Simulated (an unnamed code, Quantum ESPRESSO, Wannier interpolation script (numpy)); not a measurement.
# Turning the moments of MnRh, part 2 of 2

Aim: see how the Hall vector of MnRh follows the direction of the moments.

unnamed code; PBEsol, plane waves, spinors with spin–orbit coupling; Wannier interpolation.

So far. Step 4 (Berry-phase sums): On the meshes from coarse to fine the spin Hall component z:xy at 300 K reads 378, 464 and 412 (hbar/e) S/cm. The last step changes it by about 13 %, so the sum is not converged. Step 5 (Self-consistent run, the unnamed code): The run ends ferromagnetic, in the typed pattern.

## 6. Overlaps and projections

Level of this step: PBEsol plane-wave DFT on spinors with spin-orbit coupling, norm-conserving fully relativistic potentials; Wannier functions (unnamed code).

The Wannier step is made anew for this run.

Trial orbitals: Mn 4s, Mn 4p, Mn 3d, Rh 5s, Rh 5p and Rh 4d (36 spinor functions). The windows are counted from the Fermi energy of the run before: outer to 43.4 eV above it, frozen to 3.0 eV.

input.yaml

```yaml
crystal:
  lattice:
    - [2.7789296501, 0.0, 0.0]
    - [0.0, 2.7789296501, 0.0]
    - [0.0, 0.0, 3.56]
  atoms:
    - { symbol: Mn, position: [0.0, 0.0, 0.0], spin: 3.5, spin_axis: [1.0, 0.0, 0.0] }
    - { symbol: Rh, position: [0.5, 0.5, 0.5] }
kpoints:
  mp_grid: { grid: [8, 8, 6] }
scf:
  occupations: { method: fermi_dirac, width: 0.05 }
  n_extra_bands: 22
  max_iter: 120
hamiltonian:
  xc: pbesol
  pseudopotentials: { kind: nc_fr }
magnetization:
  noncollinear: true
  spin_orbit: true
basis:
  ecutwfc: 1040.0
checkpoint:
  read: ck
  post_process_only: true
output:
  wannier:
    kmesh: [5, 5, 4]
    projections:
      - { species: Mn, l: s, shell: 4 }
      - { species: Mn, l: p, shell: 4 }
      - { species: Mn, l: d, shell: 3 }
      - { species: Rh, l: s, shell: 5 }
      - { species: Rh, l: p, shell: 5 }
      - { species: Rh, l: d, shell: 4 }
    seedname: w
    disentanglement:
      window: [10.74, 62.33]
      frozen_window: [10.74, 21.97]
      conv_tol: 1.0e-07
      mix: 0.5
    minimise: true
    conv_tol: 1.0e-05
    max_iter: 1500
    write_tb: true
    ahc: { kmesh: [15, 15, 12], sigma_tolerance_s_per_cm: 25.0 }
```

Launch:

```console
dft run input.yaml --threads 2 --pin off --max-ram 6144MiB --backend cpu --events-out ev --progress --plain --runs-dir out
```

Numbers of over 12 decimals in the logs are rounded to 6 here.

Log:

```text
[...]
Mn: the file doesn't list 4p, so it is added from the neutral free atom
Rh: the file doesn't list 5p, so it is added from the neutral free atom
[...]
Crystal: 2 atoms, lattice volume = 27.492 Å³
Basis set: ecut = 1040 eV, 2091 PW (Γ)
Bands: 54, of which v1, the nominal top of the filled ones, is band 32 counted from 1 (31 counted from 0)
Symmetry: 4 space group operations + 4 with time reversal
[...]
k-point 0: bands = [... 28 lower, 18.0672, 18.5553, 19.1699, 19.3767, 19.4405, 19.4552, 20.6887, 21.4391, ... 18 higher]
  k-point 1: bands = [... 28 lower, 17.9172, 18.6050, 19.0075, 19.0845, 19.1410, 19.1855, 20.4343, 21.1551, ... 18 higher]
  k-point 2: bands = [... 28 lower, 17.6121, 18.2513, 18.2521, 18.6975, 18.7425, 18.8975, 19.0530, 19.1533, ... 18 higher]
  k-point 99: bands = [... 28 lower, 18.2161, 18.2286, 18.2642, 18.4528, 19.7839, 19.9682, 21.0079, 21.9766, ... 18 higher]
[...]
[key lines of the parts left out:]
Magnetization: |M| = 3.5101 μB,  M = (+3.5101, +0.0000, -0.0000) μB
Free energy (F): -6149.169765 eV
Fermi energy:    18.973815 eV
```

Run time: 5.7 min. Hardware: 2 threads of Arm Neoverse V2, shared host; peak memory 1.3 GiB.

Numbers from this step:

| Item | Value |
| --- | --- |
| gauge-invariant spread | 25.07 Å² |
| total spread | 31.41 Å² |
| line searches of the spread | 55 |
| subspace iterations | 185 |
| mean miss of frozen states between mesh points | 0.004367 eV |

The run warns that some states missed the solver's threshold; the test on the path below shows whether that reached the model.

## 7. Berry-phase sums

The script again builds its own model from the overlaps and sums it.

berry.in

```
seed = w
model = projections
fermi_energy = 18.97381
temperature = 300
threads = 2
electrons = 16
moments = 3.101 -0.000 -0.000  0.168 0.000 -0.000
meshes = 20 20 16  35 35 28  55 55 44
reduce_mesh = true
outer_window = 10.74 62.27
frozen_window = 10.74 21.97
subspace_iterations = 15
spread_steps = 150
start = atomic
broadening = 0.2
plane = -0.0 -0.5 -0.5  0 1 0  0 0 1
plane_points = 61
node_window = 0.2
node_mesh = 14
tight_binding_limit = true
bands_file = bands.tsv
path = 0 0 0  0 0.5 0  0.5 0.5 0  0 0 0  0 0 0.5  0 0.5 0.5
check_window = 1.5
```

Launch:

```console
python berry.py berry.in
```

Log:

```text
Wannier interpolation of Berry-phase quantities

 bands 88, functions 36, k-points 100 (5 5 4), neighbours 6
 states in the outer window: 64 to 70; frozen: 20 to 24
 subspace: Omega_I = 25.0605 A^2 after 15 iterations; least singular value of the projections 5.30e-02; spread descent 58 steps; share on the trial orbitals 0.9883
 total spread 40.6321 A^2
   n      centre (A)                     spread (A^2)
   1    0.0000    0.0000    0.0000     1.4234
   2    0.0001    0.0001    0.0000     1.4234
   3    0.0000    0.0000    0.0001     1.7610
   4    0.0000    0.0000   -0.0001     1.7610
   5    0.0000    0.0000    0.0000     1.6786
   6   -0.0001    0.0000    0.0000     1.6786
[...]
sums are averaged over 8 operations of the point group (4 with time reversal)
 Fermi level of the model for 16 electrons at 300 K: 18.9795 eV (+6 meV from the typed one)

 bands on the path within 1.5 eV of the Fermi level: miss against the run's own, r.m.s. 13.9 meV, largest 96 meV (1177 levels)
 model ready after 15 s

 anomalous Hall conductivity at the Fermi level (S/cm)
   mesh            T = 0: yz          zx          xy    |  T: yz          zx          xy       seconds   points summed
   20   20   16      -1323.2         0.0         0.0  |     -1395.8         0.0         0.0       7.9      6400
   35   35   28       -947.8         0.0         0.0  |     -1062.1         0.0         0.0       8.0      6400
   55   55   44      -1958.5         0.0         0.0  |     -1140.6         0.0         0.0      27.4     21600
 mesh 20 20 16: spin Hall z:xy x:yz y:zx    -120.5     697.3     -52.6; orbital    2247.2    2732.3    2955.8; Nernst   2.323   0.000   0.000
 mesh 35 35 28: spin Hall z:xy x:yz y:zx      76.9     535.0     -64.9; orbital    2450.9    2644.2    2969.8; Nernst   1.231   0.000   0.000
 mesh 55 55 44: spin Hall z:xy x:yz y:zx      46.1     518.5       0.1; orbital    2350.1    2594.5    2885.3; Nernst   5.339   0.000   0.000
 without the off-diagonal position elements, mesh 35 35 28, at T:     -1056.2         0.0         0.0
 largest part removed by the averaging on the shifted mesh 20 20 16 (noise of model and mesh): ahc 10, shc 47, ohc 39

 at the Fermi level, T = 300 K: states below 16.000, density of states 2.505 /eV a cell
 anomalous Nernst conductivity yz zx xy (A/(m K)):     5.339     0.000     0.000
 plasma energies xx yy zz (eV):    6.018    6.122    6.829
 spin moment of the model (muB):    3.460    0.000    0.000
 orbital moment about the atoms (muB):   0.0074   0.0000   0.0000
 spin Hall conductivity ((hbar/e) S/cm); rows current, columns field
   x         0.0        0.0        0.0
             0.0        0.0      518.5
             0.0     -562.3        0.0
   y         0.0        0.0    -2351.8
             0.0        0.0        0.0
             0.1        0.0        0.0
   z         0.0       46.1        0.0
          -189.4        0.0        0.0
             0.0        0.0        0.0
 orbital (atom-centred) Hall conductivity ((hbar/e) S/cm); rows current, columns field
   x         0.0        0.0        0.0
             0.0        0.0     2594.5
             0.0    -2828.2        0.0
   y         0.0        0.0    -2516.8
             0.0        0.0        0.0
          2885.3        0.0        0.0
   z         0.0     2350.1        0.0
         -2120.2        0.0        0.0
             0.0        0.0        0.0
[...]
curvature map on 61 x 61 points: largest |Omega| x y z (A^2)      590.7        0.3        0.1

 touching points of neighbouring bands within 0.2 eV: 40 found (9 s; the search isn't exhaustive)
    k (fractional)              lower band  E-EF (eV)  Chern number
   0.5000   0.0794  -0.2733       16       0.094 line or unresolved
  -0.1123  -0.0508  -0.3466       17      -0.113       +1
  -0.1127   0.4676   0.5000       16       0.150 line or unresolved
   0.5000  -0.0557  -0.2847       16       0.070 line or unresolved
   0.5000   0.0224   0.3032       16       0.071 line or unresolved
  -0.0758   0.0000  -0.3356       18       0.012       +1
   0.0000   0.0013  -0.4241       19      -0.191 line or unresolved
  -0.4651  -0.1053  -0.5000       16       0.142 line or unresolved
  -0.4252   0.4353   0.0000       12       0.105       -1
   0.3624   0.2085   0.1729       16       0.119 line or unresolved
   0.5000  -0.1299  -0.2617       16       0.192 line or unresolved
   0.0000   0.4336  -0.3290       16       0.030 line or unresolved
   0.0000  -0.4201   0.2908       16      -0.017 line or unresolved
   0.0000   0.0805   0.0204       15       0.058 line or unresolved
   0.0000   0.4494  -0.4246       14      -0.051 line or unresolved
   0.4639   0.4554  -0.0666       12       0.145       +1
  -0.4338  -0.4050   0.0000       11      -0.126       -1
   0.0000  -0.4157  -0.2777       16      -0.031 line or unresolved
   0.4252  -0.4353   0.0000       12       0.105       +1
   0.0000   0.4405   0.3484       16       0.058 line or unresolved
   0.0000  -0.1590   0.4410       19       0.119 line or unresolved
   0.4639   0.4554   0.0666       12       0.145       +1
   0.5000  -0.0321   0.2983       16       0.068 line or unresolved
  -0.3979   0.5000   0.1102       13      -0.100       -1
  -0.1077   0.0000   0.5000       19      -0.137 line or unresolved
   0.5000  -0.0931  -0.2685       16       0.117 line or unresolved
   0.5000  -0.0933   0.2685       16       0.117 line or unresolved
  -0.5000  -0.0967   0.2675       16       0.124 line or unresolved
   0.0000   0.1702   0.4446       19       0.165 line or unresolved
  -0.3979  -0.5000  -0.1102       13      -0.100       -1
   0.1123   0.0508   0.3466       17      -0.113       -1
  -0.5000   0.0079   0.3754       14       0.047 line or unresolved
  -0.1011   0.1953  -0.3618       17      -0.167 line or unresolved
   0.0000  -0.3846  -0.1570       17      -0.088 line or unresolved
  -0.1123   0.0508   0.3466       17      -0.113       +1
   0.0000   0.3885   0.1854       16      -0.098 line or unresolved
   0.0000   0.3719  -0.0303       17      -0.084 line or unresolved
  -0.1153  -0.3835   0.2685       17       0.186       +1
   0.0000  -0.4902  -0.4933       14       0.191 line or unresolved
   0.0000   0.3715   0.0171       17      -0.084 line or unresolved

 done after 78 s
```

Elapsed: 78 s, on 2 threads; peak memory 0.43 GiB.

The model follows the run's bands within 1.5 eV of the Fermi energy to 14 meV r.m.s. and 96 meV at worst, inside the 50 and 400 meV that were set as limits.

On the meshes from coarse to fine the Hall conductivity along the spin axis at 300 K reads -1396, -1062 and -1141 S/cm. The last step changes it by about 7 %.

On the meshes from coarse to fine the spin Hall component x:yz at 300 K reads 697, 535 and 518 (hbar/e) S/cm. The last step changes it by about 3 %.

T = 300 K, mesh [55, 55, 44]. The anomalous Hall conductivity, yz by shift of the Fermi energy, zero at the neutral filling:

```
shift of the Fermi energy (eV)  anomalous Hall conductivity, yz (S/cm)
                         -1.50                                    1518
                         -1.35                                    1895
                         -1.20                                    1628
                         -1.05                                     556
                         -0.95                                     509
                         -0.80                                     332
                         -0.65                                    -207
                         -0.50                                    -976
                         -0.35                                   -1056
                         -0.20                                    -800
                         -0.05                                   -1003
                          0.00                                   -1141
                          0.05                                   -1806
                          0.20                                   -1299
                          0.35                                    -814
                          0.50                                    -855
                          0.65                                    -352
                          0.80                                    -227
                          0.95                                    -237
                          1.05                                    -354
                          1.20                                    -513
                          1.35                                    -261
                          1.50                                    -562
```

T = 300 K, mesh [55, 55, 44]. The spin Hall conductivity, x:yz by shift of the Fermi energy, zero at the neutral filling:

shift of the Fermi energy (eV), spin Hall conductivity, x:yz ((hbar/e) S/cm) and a bar from the least value:
```
    -1.50        250 ##################
    -1.40        366 #####################
    -1.30        176 ################
    -1.20         84 ##############
    -1.10       -159 ########
    -1.00       -475 
    -0.90       -186 #######
    -0.80        150 ###############
    -0.65        382 #####################
    -0.55        608 ##########################
    -0.45        754 ##############################
    -0.35        713 #############################
    -0.25        575 ##########################
    -0.15        493 ########################
    -0.05        488 ########################
     0.00        518 ########################
     0.05        523 ########################
     0.15        476 #######################
     0.25        497 ########################
     0.35        422 ######################
     0.45        318 ###################
     0.55        226 #################
     0.65        148 ###############
     0.80        126 ###############
     0.90         92 ##############
     1.00         65 #############
     1.10         30 ############
     1.20        -42 ###########
     1.30        -27 ###########
     1.40        -14 ###########
     1.50        -50 ##########
```

## 8. Trends

```
                          run  Hall conductivity along the spin axis (S/cm)  miss along the path near the Fermi energy, r.m.s. (eV)  Hall vector (S/cm)  core-minutes
spin along (0.00, 0.00, 1.00)                                          -796                                                  0.0138        (0, 0, -796)            11
spin along (1.00, 0.00, 0.00)                                         -1141                                                  0.0139       (-1141, 0, 0)            17
```

## 9. Results

- Hall conductivity along the spin axis, spin along (0.00, 0.00, 1.00): -796 S/cm, in doubt
- Hall conductivity along the spin axis, spin along (1.00, 0.00, 0.00): -1141 S/cm

In words: The part along the spin axis is -796 and -1141 S/cm for the axes in turn; the spread, 345, is no larger than the last mesh step of the sums (547), so no anisotropy is resolved. In doubt for spin along (0.00, 0.00, 1.00): the Hall value (not converged in the mesh) and the spin Hall value (not converged in the mesh). The free energy is lowest for spin along (1.00, 0.00, 0.00), by 0.18 meV a cell; on these meshes that difference is a rough guide at best. Only the intrinsic part is computed; wherever there are carriers, scattering adds side-jump and skew parts of either sign. The typed magnetic state was kept; it was not shown to be the lowest, and a real sample may order otherwise.

[Logs and program files are shortened in this print: banners, set-up blocks, solver, clock and traceback lines can be left out without a mark of their own.]

[Logs are printed without paths, hosts, clocks, repeated set-up lines and the standing remarks that a program may print on its own settings, such as how far it seeks lower states.]

[Hosts, paths, dates, database ids (printed as entryN), source tags and the programs' standing remarks are cut or masked in the printed files.]

[Where a cell is said to come from a database of computed structures, the database is the Materials Project.]

[Lattice constants of own cells that a recipe calls measured were typed without a cited source.]

[This study's Quantum ESPRESSO runs used version 7.5.]
